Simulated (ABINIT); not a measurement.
Two runs on In2O3 (R-3c).

The structure is trigonal, space group R-3c (No. 167). The conventional cell has a = 5.487 Å, b = 5.487 Å, c = 14.510 Å, α = 90.00°, β = 90.00°, γ = 120.00°. In has 6 O at 2.12 to 2.26 Å nearest. Nearest to O lie 4 In at 2.12 to 2.26 Å. Farther neighbours and most contacts between anions are not listed.

```xyz
10
Lattice="2.7435 1.5840 4.8367 -2.7435 1.5840 4.8367 0.0000 -3.1679 4.8367" Properties=species:S:1:pos:R:3 pbc="T T T"
In    0.0000    0.0000    5.1846
In    0.0000    0.0000    2.0704
In    0.0000    0.0000    9.3254
In    0.0000    0.0000   12.4396
O    -1.1084    1.5840    8.4642
O    -0.8176   -1.7519    8.4642
O     1.9259    0.1679    8.4642
O     1.1084   -1.5840    6.0458
O     0.8176    1.7519    6.0458
O    -1.9259   -0.1679    6.0458
```

The cell and positions come from the Crystallography Open Database and are kept as given unless a step says otherwise. This is not the form that In2O3 usually takes at ambient conditions.

The first (ABINIT, G0W0 on LDA, norm-conserving files, 2×2×2 mesh, 132 bands, screening to 50.3 eV, Godby-Needs plasmon pole) moved the gap on the mesh from 1.23 eV to 2.42 eV.

**Question.** What gap does the second give (ABINIT, G0W0 on LDA, norm-conserving files, 2×2×2 mesh, 459 bands, screening to 157 eV, Godby-Needs plasmon pole)?

2.40 eV, that is −0.02 eV from the first. More bands and a higher cutoff deepen the correlation part, unequally for the two edges.

The 2×2×2 mesh is coarse for this cell, which bears on the long-range parts of exchange and screening.

The many-body steps are scalar-relativistic: spin-orbit coupling is not in them.

Measured cost of this study's runs, whether or not they are used above (ABINIT, LDA, In2O3, 10 atoms, cutoff 42 Ha), all on 4 MPI ranks of Arm Neoverse N1, shared host:

| run | k-mesh | bands | screening cutoff | frequencies | wall time |
| --- | --- | --- | --- | --- | --- |
| SCF | 4×4×4 | – | – | – | 4 min |
| states at fixed density | 2×2×2 | 701 | – | – | 21 min |
| screening | 2×2×2 | 132 | 1.9 Ha | plasmon pole | 2.3 min |
| G0W0 self-energy | 2×2×2 | 132 | 1.9 Ha | plasmon pole | 22 s |
| screening | 2×2×2 | 459 | 5.8 Ha | plasmon pole | 17 min |
| G0W0 self-energy | 2×2×2 | 459 | 5.8 Ha | plasmon pole | 4.6 min |

Each time is that of one step. Some steps read the files of earlier runs, which need not all be listed here.

[Paths, hosts, dates, memory and timing lines, banners, echoed tables and standing remarks are left out of the program output.]

[Logs are printed without paths, hosts, clocks, repeated set-up lines and the standing remarks that a program may print on its own settings, such as how far it seeks lower states.]

[Runs of the session that timed out or met a known fault of the program may be left out.]

[Hosts, paths, dates, database ids (printed as entryN), source tags and the programs' standing remarks are cut or masked in the printed files.]

[G0W0 gaps are taken among the corrected bands and points alone; a level outside them can change the order at an edge.]

[Where the unnamed code stands beside ABINIT at settings called matched, ABINIT's density can come from a denser mesh and the files from another edition; pairs whose starting gaps differed by over 0.03 eV were left out, so agreement reads better than it is.]
